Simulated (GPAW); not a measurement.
Records of electronic-structure calculations.

```cif
data_cdi2
_symmetry_space_group_name_H-M 'P-3m1'
_symmetry_Int_Tables_number 164
_cell_length_a 4.2440
_cell_length_b 4.2440
_cell_length_c 6.8590
_cell_angle_alpha 90.000
_cell_angle_beta 90.000
_cell_angle_gamma 120.000
_cell_volume 106.99
loop_
_atom_site_label
_atom_site_type_symbol
_atom_site_symmetry_multiplicity
_atom_site_Wyckoff_symbol
_atom_site_fract_x
_atom_site_fract_y
_atom_site_fract_z
_atom_site_occupancy
I1 I 2 d 0.66667 0.33333 0.75080 1
Cd1 Cd 1 a 0.00000 0.00000 0.00000 1
_calc_subject 'Optical response of CdI2'
_calc_method 'DFT, PBE, plane-wave PAW (GPAW data sets), scalar-relativistic, RPA, optical limit (and 1 further level or step)'
_calc_program 'GPAW 26.7.0'
_calc_settings_of_one_run 'response mesh 9×9×5, line width 0.15 eV, local field cutoff 50 eV, cutoff 500 eV, RPA kernel'
_calc_cost '2 runs, 9.7 min in all on 1 thread of Arm Neoverse V1, shared host (the runs of this entry)'
_calc_notes 'In this version of GPAW the matrix elements of the optical limit are incomplete, which can lower ε − 1 by up to a tenth where first-row anions or d states rule, and shift it by more in d metals. Excitons and phonon-assisted transitions are missing; PBE gaps are as a rule too small, which pulls the onset down and ε∞ up. Distinct maxima of Im ε, read by a parabola through the highest points, lie at 3.99 eV (6.2), 4.56 eV (6.2), 5.18 eV (6.8) and 5.87 eV (8.1) for E ∥ x. Spin-orbit coupling is left out although heavy atoms are present.'
_calc_electronic_dielectric_constant_eps_infinity_mean_over_x_y_and_z_by_symmetry_where_fewer_were_run_rpa '4.90'
_calc_main_peak_of_im_epsilon_first_axis '5.87 eV'
```

[Machine, clock and banner lines and Python warnings are left out of the logs.]

[Logs are printed without paths, hosts, clocks, repeated set-up lines and the standing remarks that a program may print on its own settings, such as how far it seeks lower states.]

[Hosts, paths, dates, database ids (printed as entryN), source tags and the programs' standing remarks are cut or masked in the printed files.]
